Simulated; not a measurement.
# The vacancy V_N in AlN (P6_3mc) at charge −1

Aim: the structure, spin and electronic states of V_N in AlN (P6_3mc) with charge −1. The model is a cell of 72 host atoms with 1 N taken out.

Method: plane-wave PAW DFT, r2SCAN; relaxation and single points of a defect supercell at fixed charge in a uniform background.

## (1) Set-up

The cell holds 71 atoms: 36 Al and 35 N. Cell: a = 9.320 Å, b = 9.320 Å, c = 9.956 Å, α = 90.0°, β = 90.0°, γ = 120.0°. It derives from AlN (space group P6_3mc). Nearest the centre at fractional (0.556, 0.444, 0.440): Al26 at 1.89 Å, Al57 at 1.89 Å, Al34 at 1.89 Å, Al33 at 1.90 Å, N32 at 3.07 Å, N63 at 3.07 Å, N39 at 3.07 Å, N28 at 3.07 Å. The cell carries charge −1.

As a file:

```xyz
71
Lattice="9.3196 0.0000 0.0000 -4.6598 8.0710 0.0000 0.0000 0.0000 9.9565" Properties=species:S:1:pos:R:3 pbc="T T T"
Al    1.5533    0.8968    2.4852
Al    0.0000    1.7936    4.9743
N     1.5533    0.8968    4.3848
N     0.0000    1.7936    1.8957
Al    1.5533    0.8968    7.4634
Al    0.0000    1.7936    9.9525
N     1.5533    0.8968    9.3631
N     0.0000    1.7936    6.8739
Al    0.0000    3.5871    2.4852
Al   -1.5533    4.4839    4.9743
N     0.0000    3.5871    4.3848
N    -1.5533    4.4839    1.8957
Al    0.0000    3.5871    7.4634
Al   -1.5533    4.4839    9.9525
N     0.0000    3.5871    9.3631
N    -1.5533    4.4839    6.8739
Al   -1.5533    6.2774    2.4852
Al   -3.1065    7.1742    4.9743
N    -1.5533    6.2774    4.3848
N    -3.1065    7.1742    1.8957
Al   -1.5533    6.2774    7.4634
Al   -3.1065    7.1742    9.9525
N    -1.5533    6.2774    9.3631
N    -3.1065    7.1742    6.8739
Al    4.6598    0.8968    2.4852
Al    3.1065    1.7936    4.9743
N     4.6598    0.8968    4.3848
N     3.1065    1.7936    1.8957
Al    4.6598    0.8968    7.4634
Al    3.1065    1.7936    9.9525
N     4.6598    0.8968    9.3631
N     3.1065    1.7936    6.8739
Al    3.1065    3.5871    2.4852
Al    1.5533    4.4839    4.9743
N     1.5533    4.4839    1.8957
Al    3.1065    3.5871    7.4634
Al    1.5533    4.4839    9.9525
N     3.1065    3.5871    9.3631
N     1.5533    4.4839    6.8739
Al    1.5533    6.2774    2.4852
Al    0.0000    7.1742    4.9743
N     1.5533    6.2774    4.3848
N     0.0000    7.1742    1.8957
Al    1.5533    6.2774    7.4634
Al    0.0000    7.1742    9.9525
N     1.5533    6.2774    9.3631
N     0.0000    7.1742    6.8739
Al    7.7663    0.8968    2.4852
Al    6.2130    1.7936    4.9743
N     7.7663    0.8968    4.3848
N     6.2130    1.7936    1.8957
Al    7.7663    0.8968    7.4634
Al    6.2130    1.7936    9.9525
N     7.7663    0.8968    9.3631
N     6.2130    1.7936    6.8739
Al    6.2130    3.5871    2.4852
Al    4.6598    4.4839    4.9743
N     6.2130    3.5871    4.3848
N     4.6598    4.4839    1.8957
Al    6.2130    3.5871    7.4634
Al    4.6598    4.4839    9.9525
N     6.2130    3.5871    9.3631
N     4.6598    4.4839    6.8739
Al    4.6598    6.2774    2.4852
Al    3.1065    7.1742    4.9743
N     4.6598    6.2774    4.3848
N     3.1065    7.1742    1.8957
Al    4.6598    6.2774    7.4634
Al    3.1065    7.1742    9.9525
N     4.6598    6.2774    9.3631
N     3.1065    7.1742    6.8739
```

Known beforehand: the electronic dielectric constant, (4.49, 4.49, 4.72), and the static one, (8.15, 8.15, 9.65), computed on the host (DFPT, PBEsol, on the r2SCAN cell), and a cell off the functional's own equilibrium shifts the ionic part.

The cell's shortest repeat is 9.3 Å.

The total moment is held at 2 μB.

## (2) Geometry, r2SCAN

Each atom starts 0.05 Å or so off its site in a random direction: a symmetric start keeps its symmetry, and would miss off-centre moves and Jahn–Teller distortions. Forces are taken at one point at (¼, ¼, ¼). The cell holds 1 electron more than the neutral one, with a uniform background that keeps it neutral on the whole. The moment is locked at 2 μB to get this spin state; other moments, where tried, are runs of their own.

qm1_M2.relax/input.yaml reads:

```yaml
crystal:
  lattice:
    - [9.31956554, 9.0e-08, 0.0]
    - [-4.65978284, 8.07098046, 0.0]
    - [0.0, 0.0, 9.95647772]
  atoms:
    - { symbol: Al, position: [0.22222222, 0.11111111, 0.24960167] }
    - { symbol: Al, position: [0.11111111, 0.22222222, 0.49960167] }
    - { symbol: "N", position: [0.22222222, 0.11111111, 0.44039833] }
    - { symbol: "N", position: [0.11111111, 0.22222222, 0.19039833] }
    - { symbol: Al, position: [0.22222222, 0.11111111, 0.74960167] }
    - { symbol: Al, position: [0.11111111, 0.22222222, 0.99960167] }
    - { symbol: "N", position: [0.22222222, 0.11111111, 0.94039833] }
    - { symbol: "N", position: [0.11111111, 0.22222222, 0.69039833] }
    - { symbol: Al, position: [0.22222222, 0.44444444, 0.24960167] }
    - { symbol: Al, position: [0.11111111, 0.55555556, 0.49960167] }
    - { symbol: "N", position: [0.22222222, 0.44444444, 0.44039833] }
    - { symbol: "N", position: [0.11111111, 0.55555556, 0.19039833] }
    - { symbol: Al, position: [0.22222222, 0.44444444, 0.74960167] }
    - { symbol: Al, position: [0.11111111, 0.55555556, 0.99960167] }
    - { symbol: "N", position: [0.22222222, 0.44444444, 0.94039833] }
    - { symbol: "N", position: [0.11111111, 0.55555556, 0.69039833] }
    - { symbol: Al, position: [0.22222222, 0.77777778, 0.24960167] }
    - { symbol: Al, position: [0.11111111, 0.88888889, 0.49960167] }
    - { symbol: "N", position: [0.22222222, 0.77777778, 0.44039833] }
    - { symbol: "N", position: [0.11111111, 0.88888889, 0.19039833] }
    - { symbol: Al, position: [0.22222222, 0.77777778, 0.74960167] }
    - { symbol: Al, position: [0.11111111, 0.88888889, 0.99960167] }
    - { symbol: "N", position: [0.22222222, 0.77777778, 0.94039833] }
    - { symbol: "N", position: [0.11111111, 0.88888889, 0.69039833] }
    - { symbol: Al, position: [0.55555556, 0.11111111, 0.24960167] }
    - { symbol: Al, position: [0.44444444, 0.22222222, 0.49960167] }
    - { symbol: "N", position: [0.55555556, 0.11111111, 0.44039833] }
    - { symbol: "N", position: [0.44444444, 0.22222222, 0.19039833] }
    - { symbol: Al, position: [0.55555556, 0.11111111, 0.74960167] }
    - { symbol: Al, position: [0.44444444, 0.22222222, 0.99960167] }
    - { symbol: "N", position: [0.55555556, 0.11111111, 0.94039833] }
    - { symbol: "N", position: [0.44444444, 0.22222222, 0.69039833] }
    - { symbol: Al, position: [0.55555556, 0.44444444, 0.24960167] }
    - { symbol: Al, position: [0.44444444, 0.55555556, 0.49960167] }
    - { symbol: "N", position: [0.44444444, 0.55555556, 0.19039833] }
    - { symbol: Al, position: [0.55555556, 0.44444444, 0.74960167] }
    - { symbol: Al, position: [0.44444444, 0.55555556, 0.99960167] }
    - { symbol: "N", position: [0.55555556, 0.44444444, 0.94039833] }
    - { symbol: "N", position: [0.44444444, 0.55555556, 0.69039833] }
    - { symbol: Al, position: [0.55555556, 0.77777778, 0.24960167] }
    - { symbol: Al, position: [0.44444444, 0.88888889, 0.49960167] }
    - { symbol: "N", position: [0.55555556, 0.77777778, 0.44039833] }
    - { symbol: "N", position: [0.44444444, 0.88888889, 0.19039833] }
    - { symbol: Al, position: [0.55555556, 0.77777778, 0.74960167] }
    - { symbol: Al, position: [0.44444444, 0.88888889, 0.99960167] }
    - { symbol: "N", position: [0.55555556, 0.77777778, 0.94039833] }
    - { symbol: "N", position: [0.44444444, 0.88888889, 0.69039833] }
    - { symbol: Al, position: [0.88888889, 0.11111111, 0.24960167] }
    - { symbol: Al, position: [0.77777778, 0.22222222, 0.49960167] }
    - { symbol: "N", position: [0.88888889, 0.11111111, 0.44039833] }
    - { symbol: "N", position: [0.77777778, 0.22222222, 0.19039833] }
    - { symbol: Al, position: [0.88888889, 0.11111111, 0.74960167] }
    - { symbol: Al, position: [0.77777778, 0.22222222, 0.99960167] }
    - { symbol: "N", position: [0.88888889, 0.11111111, 0.94039833] }
    - { symbol: "N", position: [0.77777778, 0.22222222, 0.69039833] }
    - { symbol: Al, position: [0.88888889, 0.44444444, 0.24960167] }
    - { symbol: Al, position: [0.77777778, 0.55555556, 0.49960167] }
    - { symbol: "N", position: [0.88888889, 0.44444444, 0.44039833] }
    - { symbol: "N", position: [0.77777778, 0.55555556, 0.19039833] }
    - { symbol: Al, position: [0.88888889, 0.44444444, 0.74960167] }
    - { symbol: Al, position: [0.77777778, 0.55555556, 0.99960167] }
    - { symbol: "N", position: [0.88888889, 0.44444444, 0.94039833] }
    - { symbol: "N", position: [0.77777778, 0.55555556, 0.69039833] }
    - { symbol: Al, position: [0.88888889, 0.77777778, 0.24960167] }
    - { symbol: Al, position: [0.77777778, 0.88888889, 0.49960167] }
    - { symbol: "N", position: [0.88888889, 0.77777778, 0.44039833] }
    - { symbol: "N", position: [0.77777778, 0.88888889, 0.19039833] }
    - { symbol: Al, position: [0.88888889, 0.77777778, 0.74960167] }
    - { symbol: Al, position: [0.77777778, 0.88888889, 0.99960167] }
    - { symbol: "N", position: [0.88888889, 0.77777778, 0.94039833] }
    - { symbol: "N", position: [0.77777778, 0.88888889, 0.69039833] }
  host:
    repeats: [3, 3, 2]
    atoms:
      - { symbol: Al, position: [0.66666667, 0.33333333, 0.49920333] }
      - { symbol: Al, position: [0.33333333, 0.66666667, 0.99920333] }
      - { symbol: "N", position: [0.66666667, 0.33333333, 0.88079667] }
      - { symbol: "N", position: [0.33333333, 0.66666667, 0.38079667] }
total_charge: -1
basis:
  ecutwfc: 500
  xc_grid: 2
hamiltonian:
  xc: r2scan
  pseudopotentials: { kind: paw, paw: { folder: soft_1 } }
kpoints:
  mp_grid: { grid: [1, 1, 1], shift: [0.25, 0.25, 0.25] }
magnetization:
  spin_polarized: true
  initial_magnetization: 2
  spin_locking: { lock_magnetization: hard }
scf:
  occupations: { method: fixed }
  max_iter: 60
output:
  forces: true
  charged_corrections:
    epsilon: [4.49, 4.49, 4.72]
    static_epsilon: [8.15, 8.15, 9.65]
    defect_position: [0.555556, 0.444444, 0.440398]
relax:
  f_tol: 0.02
  max_steps: 80
  random_displacement: { amplitude: 0.05, seed: 6721 }
checkpoint:
  write: "../qm1_M2.relax.run"
  compress: false
  write_wavefunctions: true
  write_every: 100000
```

Command:

```console
dft run input.yaml --threads 4 --pin off --max-ram 7536MiB --backend cpu --events-out ev --progress --plain --runs-dir out
```

Numbers of over 12 decimals in the logs are rounded to 6 here.

Output:

```text
[... repeated set-up lines and file paths are left out, and long positions are rounded to six places ...]
Warning: This run holds its total moment fixed (magnetization.spin_locking.lock_magnetization: hard) and mixes its density by anderson or broyden (scf.mixing.algorithm, typed or taken by auto). [...]
Engine: dft, x86_64-unknown-linux-gnu
Pseudopotentials: kind: paw
Pseudopotential: Al, paw, valence charge 3, recommended cutoff 500 eV (meta_gga), soft_1/Al.paw
Pseudopotential: N, paw, valence charge 5, recommended cutoff 500 eV (meta_gga), soft_1/N.paw
Functional definition: r2SCAN
  parameter k0 = 0.174
  parameter k1 = 0.065
  parameter a1 = 4.9479
  exchange = r2scan_x(k0 = k0, k1 = k1, a1 = a1)
  correlation = r2scan_c
Crystal: 71 atoms, lattice volume = 748.907 Å³
Basis set: ecut = 500 eV, 18913 PW (Γ), exchange–correlation on 144×144×150 points (8 copies of the dense FFT grid, shifted against one another)
Bands: 214, of which v1, the nominal top of the filled ones, is band 142 counted from 1 (141 counted from 0)
Symmetry: 1 space group operations
k-points: 1
Non-local potential: Al, projectors of the file, l = 0: 2, l = 1: 2, l = 2: 1
Non-local potential: N, projectors of the file, l = 0: 2, l = 1: 2, l = 2: 1
PAW form: soft (Blöchl's): semilocal exchange-correlation on the pseudo side does not see the compensation charge
PAW frozen core: Al, regenerated for the run's functional (the file was generated under x = pbe(κ = 0.804, μ = 0.219515), c = pbe(β = 0.066725))
PAW frozen core: N, regenerated for the run's functional (the file was generated under x = pbe(κ = 0.804, μ = 0.219515), c = pbe(β = 0.066725))
PAW one-centre angular grid: Al, 302 points (default); XC on 160 Gauss nodes
PAW one-centre angular grid: N, 302 points (default); XC on 160 Gauss nodes
Initial density: superposition of atomic densities (chi_scale 0.1, normalization cell, long waves kept (reshape's long-wave potential 0.20 eV rms))
Starting moments: Σ|m| = 2 μB on 71 of 71 sites
Initial wavefunctions: pseudopotential atomic-orbital guess
Functional: x = r2scan, c = r2scan; τ floored in thin density (d = 2e-4 eV/Å³)
SCF iter   1: F=—  HF=-33053.843412 eV  |F-HF|=—  |Δ(HF+E_count)|=         —  Δρ=6.48e-2 (↑6.38e-2 ↓6.48e-2)  dr2=1.53e2  dr2_τ=4.60e0  dr2_m=1.16e-1  M=2.000 μB ∫|m|=2.006 μB  β_m=1.20  ethr=3.10e-3  ⟨swp⟩=6.0  Hψ=1472  notcnv=0  defer=132
preconditioner: auto → Resta (q_TF=auto, 2.321 Å⁻¹)  ε∞=3.3  [insulator: Δε(μ)=0.119 eV  Ē_g=15.072 eV  n_scr=144 (ndim 8)  ℏωp=22.9 eV  f_vac=0.000  ε∞_Penn≈3.3]
spin=Collinear: Resta preconditioning applied to the charge; magnetization (m = ρ↑ − ρ↓) channel mixes plain (no charge-response kernel on spin).
SCF iter   2: F=—  HF=-33024.826255 eV  |F-HF|=—  |Δ(HF+E_count)|=    2.90e1  Δρ=3.35e-2 (↑3.35e-2 ↓3.33e-2)  dr2=4.17e1  dr2_τ=3.46e-1  dr2_m=3.69e-3  M=2.000 μB ∫|m|=2.142 μB  β_m=1.20  ethr=3.10e-3  ⟨swp⟩=3.0  Hψ=746  notcnv=0  defer=137  κ⁻¹=1.0e0(r=1)
SCF iter   3: F=—  HF=-33021.070705 eV  |F-HF|=—  |Δ(HF+E_count)|=    3.76e0  Δρ=1.72e-2 (↑1.71e-2 ↓1.72e-2)  dr2=5.78e0  dr2_τ=5.65e-2  dr2_m=1.32e-3  M=2.000 μB ∫|m|=2.209 μB  β_m=1.20  ethr=3.10e-3  ⟨swp⟩=2.5  Hψ=668  notcnv=0  defer=136  κ⁻¹=6.3e-2(r=2)
SCF iter   4: F=—  HF=-33021.653878 eV  |F-HF|=—  |Δ(HF+E_count)|=   5.83e-1  Δρ=1.13e-2 (↑1.13e-2 ↓1.13e-2)  dr2=1.97e0  dr2_τ=2.76e-2  dr2_m=6.05e-4  M=2.000 μB ∫|m|=2.182 μB  β_m=1.20  ethr=2.03e-3  ⟨swp⟩=2.0  Hψ=380  notcnv=0  defer=137  κ⁻¹=6.8e-3(r=3)
SCF iter   5: F=—  HF=-33021.814820 eV  |F-HF|=—  |Δ(HF+E_count)|=   1.61e-1  Δρ=1.38e-3 (↑1.38e-3 ↓1.23e-3)  dr2=4.68e-2  dr2_τ=6.07e-4  dr2_m=5.82e-4  M=2.000 μB ∫|m|=2.153 μB  β_m=1.20  ethr=6.93e-4  ⟨swp⟩=3.0  Hψ=414  notcnv=0  defer=138  κ⁻¹=9.2e-5(r=4)
SCF iter   6: F=—  HF=-33021.818715 eV  |F-HF|=—  |Δ(HF+E_count)|=   3.90e-3  Δρ=9.11e-4 (↑9.11e-4 ↓7.94e-4)  dr2=2.10e-2  dr2_τ=1.59e-4  dr2_m=2.01e-4  M=2.000 μB ∫|m|=2.153 μB  β_m=1.20  ethr=1.65e-5  ⟨swp⟩=4.0  Hψ=668  notcnv=0  defer=140  κ⁻¹=7.5e-5(r=5)
SCF iter   7: F=—  HF=-33021.820284 eV  |F-HF|=—  |Δ(HF+E_count)|=   1.57e-3  Δρ=5.43e-4 (↑5.43e-4 ↓4.24e-4)  dr2=9.91e-3  dr2_τ=2.28e-5  dr2_m=7.60e-5  M=2.000 μB ∫|m|=2.157 μB  β_m=1.20  ethr=7.39e-6  ⟨swp⟩=3.5  Hψ=519  notcnv=0  defer=140  κ⁻¹=9.0e-6(r=6)
SCF iter   8: F=—  HF=-33021.819355 eV  |F-HF|=—  |Δ(HF+E_count)|=   9.29e-4  Δρ=3.46e-4 (↑3.46e-4 ↓2.89e-4)  dr2=4.99e-3  dr2_τ=8.85e-6  dr2_m=2.86e-5  M=2.000 μB ∫|m|=2.155 μB  β_m=1.20  ethr=3.49e-6  ⟨swp⟩=3.0  Hψ=644  notcnv=0  defer=140  κ⁻¹=6.2e-6(r=7)
SCF iter   9: F=—  HF=-33021.818303 eV  |F-HF|=—  |Δ(HF+E_count)|=   1.05e-3  Δρ=1.92e-4 (↑1.55e-4 ↓1.92e-4)  dr2=8.64e-4  dr2_τ=5.45e-6  dr2_m=3.45e-5  M=2.000 μB ∫|m|=2.157 μB  β_m=1.20  ethr=1.76e-6  ⟨swp⟩=3.0  Hψ=581  notcnv=0  defer=140  κ⁻¹=3.1e-6(r=8)
SCF iter  10: F=—  HF=-33021.819056 eV  |F-HF|=—  |Δ(HF+E_count)|=   7.53e-4  Δρ=1.03e-4 (↑1.03e-4 ↓7.93e-5)  dr2=2.09e-4  dr2_τ=1.29e-6  dr2_m=2.75e-5  M=2.000 μB ∫|m|=2.156 μB  β_m=1.20  ethr=3.04e-7  ⟨swp⟩=3.0  Hψ=582  notcnv=0  defer=140  κ⁻¹=3.4e-6(r=8)
[...]
relax step   9: F+E_penalty+E_count = -33024.40623475 eV  Δ(F+E_penalty+E_count) = -2.025e-4 eV  max|allowed force component| = 8.206e-3 eV/Å  Δτ_max = 0.0033 Å  (7 SCF iters, accepted)
NSCF: frozen V_eff on 1 k-points
the band table was solved once a step of the walk had ended and its energy, with any forces and stress, was formed, with the checks that follow a solve (2348 applications of the Hamiltonian). They found nothing against the state; [...]
iter 1 solved again at ethr=7.53e-12 eV; its pass at ethr=3.10e-3 eV (dr2=2.14e-8 eV) is discarded
SCF iter   1: F=—  HF=-33024.406235 eV  |F-HF|=—  |Δ(HF+E_count)|=         —  Δρ=9.64e-7 (↑9.64e-7 ↓9.22e-7)  dr2=2.13e-8  dr2_τ=1.40e-10  dr2_m=1.29e-10  M=2.000 μB ∫|m|=2.181 μB  β_m=1.20  ethr=7.53e-12  ⟨swp⟩=1.0  Hψ=1196  notcnv=0
SCF iter   2: F=-33024.406235 eV  HF=-33024.406235 eV  |F-HF|=4.61e-9  |Δ(HF+E_count)|=   4.70e-9  Δρ=6.90e-7 (↑6.90e-7 ↓6.89e-7)  dr2=1.16e-8  dr2_τ=6.75e-11  dr2_m=7.08e-12  M=2.000 μB ∫|m|=2.181 μB  ethr=7.51e-12  ⟨swp⟩=2.5  Hψ=721  notcnv=0
SCF 10 converged in 2 iterations: F = -33024.406235 eV  dr2 = 1.16e-8
NSCF: frozen V_eff on 1 k-points
the band table was solved once a step of the walk had ended and its energy, with any forces and stress, was formed, with the checks that follow a solve (1571 applications of the Hamiltonian). They found nothing against the state; [...]
SCF converged after 2 iterations
Stability not checked: this state was not tested for a lower state beside it, because the mixer in use, unlike msr1, does not test its closes by its own steps (another_mixer; see scf.mixing.algorithm and scf.lower_state_search)
Magnetization: 2.0000 μB (143.0000 up, 141.0000 down)
Absolute magnetization: 2.1901 μB (∫|ρ↑−ρ↓|, with the PAW one-centre terms)
Spin contamination: 0.0211 ħ² per cell (⟨S²⟩ above its minimum at these occupations)
Per-site moments (μB) at R_I (Å): [(-0.000364953, 0.778458), (-0.000133875, 0.775627), (0.032265, 0.767593), [... 68 left out ...]
Free energy (F): -33024.406235 eV
Harris-Foulkes:  -33024.406235 eV  (|F-HF|=4.61e-9)
Internal energy: -33024.406235 eV  (E = F + TS)
E sigma→0 (E₀):  -33024.406235 eV
Fermi energy:    10.183894 (↑ 10.183894, ↓ 7.330929) eV
--- Per-component energies (eV) ---
  E_band       = 396.726874
  E_kinetic    = 5556.046775
  E_local      = -7571.594659  (includes V_loc(G=0)·N_el)
  E_nonlocal   = 1537.936059
  E_hartree    = 2843.430018
  E_xc         = -3414.226049
  E_vxc        = -4170.158108  (∫ρ·V_xc dr)
  E_paw        = -21649.287026  (= ΣΔE_a)
  E_vpaw       = -864.485247  (= ΣTr[D̂ρ^β])
  E_aug_tail   = 0.000452  (compensation charges beyond the density's cutoff)
  E_vtau       = 222.121636  (kinetic-family band-sum trace: ∫τ·v_τ [+ j·A + Jᵃ·Aᵃ] dr)
  E_ewald      = -10323.513144
  E_core_change = -3.198660  (= ΣΔE_core)
  E_smearing   = -0.000000  (= −TS)
  E_closure    = 0.000000  (closes the sum)
  E_deformation_potential = -17.095133  (in the stress; not in F)
  Σ components = -33024.406235   (vs F -33024.406235, Δ=0.00e0)
--- Forces (eV/Å), atoms counted from 1 ---
  atom   1  Al     0.00147329    -0.00147467     0.00133625
  atom   2  Al    -0.00090897    -0.00221994    -0.00128737
  [... 23 atoms left out ...]
  atom  26  Al    -0.00503800     0.00641810    -0.00171233
  [... 1 atom left out ...]
  atom  28  N      0.00167253    -0.00060444    -0.00379758
  [... 3 atoms left out ...]
  atom  32  N     -0.00005872    -0.00374351     0.00052451
  atom  33  Al     0.00258953    -0.00326071     0.00596854
  atom  34  Al    -0.00054656    -0.00069302     0.00355806
  atom  35  N     -0.00134229     0.00109156    -0.00534607
  [... 3 atoms left out ...]
  atom  39  N     -0.00064159     0.00119374    -0.00791462
  [... 17 atoms left out ...]
  atom  57  Al    -0.00825801     0.00220372    -0.00218867
  [... 1 atom left out ...]
  atom  59  N      0.00237743    -0.00059578    -0.00397003
  [... 3 atoms left out ...]
  atom  63  N      0.00290079     0.00158731     0.00289982
  [... 8 atoms left out ...]
  max |Σ_I F_I| component: 6.01e-3 eV/Å
--- Charged-cell corrections in eV (Makov–Payne, q = -1.000 e, ε = [8.150, 8.150, 9.650]) ---
  F (periodic)     = -33024.406235  (uncorrected; the corrections below are reported, never added to it)
  E_corr1          = +0.262777  (monopole, q²α_M/2ε̄L, of the cell on which ε is isotropic)
  F Makov-Payne    = -33024.143457  (F + E_corr1; no measured alignment; for a localised charge, not one spread in a band: unchecked)
  no potential alignment in this run, which stands beside a crystal: run the host's input off dft write-host-input, and read the two finished runs by dft place-levels (neither reads a slab, a wire or a sheet, whose cell leaves a vacuum)
--- Band table (eV) ---
  k-point 0 ↑: bands = ["-8.8595", "-8.5602", "-8.4996", "-8.3925", [... 206 left out ...] "17.6275", "17.6532", "17.9088", "18.0504"]
  k-point 0 ↓: bands = ["-8.8437", "-8.5500", "-8.4739", "-8.3734", [... 206 left out ...] "17.6761", "17.6965", "18.0395", "18.1571"]
--- Relaxed structure (9 steps of the walk, 9 accepted, 0 SCFs on fresh bases) ---
  F+E_penalty+E_count = -33024.40623475 eV   max|allowed force component| = 8.206e-3 eV/Å
  atoms:
    - { symbol: Al, position: [0.222552, 0.110041, 0.249061] }
    - { symbol: Al, position: [0.112840, 0.223015, 0.498909] }
    [... 23 atoms left out ...]
    - { symbol: Al, position: [0.440497, 0.233492, 0.495176] }
    [... 1 atom left out ...]
    - { symbol: N, position: [0.442838, 0.217391, 0.184646] }
    [... 3 atoms left out ...]
    - { symbol: N, position: [0.443574, 0.219800, 0.690171] }
    - { symbol: Al, position: [0.559833, 0.439451, 0.253982] }
    - { symbol: Al, position: [0.453202, 0.545922, 0.504268] }
    - { symbol: N, position: [0.446859, 0.552262, 0.191332] }
    [... 3 atoms left out ...]
    - { symbol: N, position: [0.441355, 0.557627, 0.696791] }
    [... 17 atoms left out ...]
    - { symbol: Al, position: [0.765563, 0.558567, 0.495070] }
    [... 1 atom left out ...]
    - { symbol: N, position: [0.781791, 0.556294, 0.184542] }
    [... 3 atoms left out ...]
    - { symbol: N, position: [0.779188, 0.555441, 0.690152] }
    [... 8 atoms left out ...]
```

The job ended after 7.2 min (4 threads of Intel Xeon Platinum 8259CL at 2.50GHz (Skylake/Cascade Lake), shared host; peak memory 2.7 GiB).

(Part 1 of 2 ends here.)

[Logs are printed without paths, hosts, clocks, repeated set-up lines and the standing remarks that a program may print on its own settings, such as how far it seeks lower states.]

[Hosts, paths, dates, database ids (printed as entryN), source tags and the programs' standing remarks are cut or masked in the printed files.]

[A defect's name tells the site on which it was built; relaxed atoms can leave that site.]

[For some hosts the program warned that the k-mesh of the response run may be too coarse for force constants and the static dielectric constant; such warnings are not shown here.]
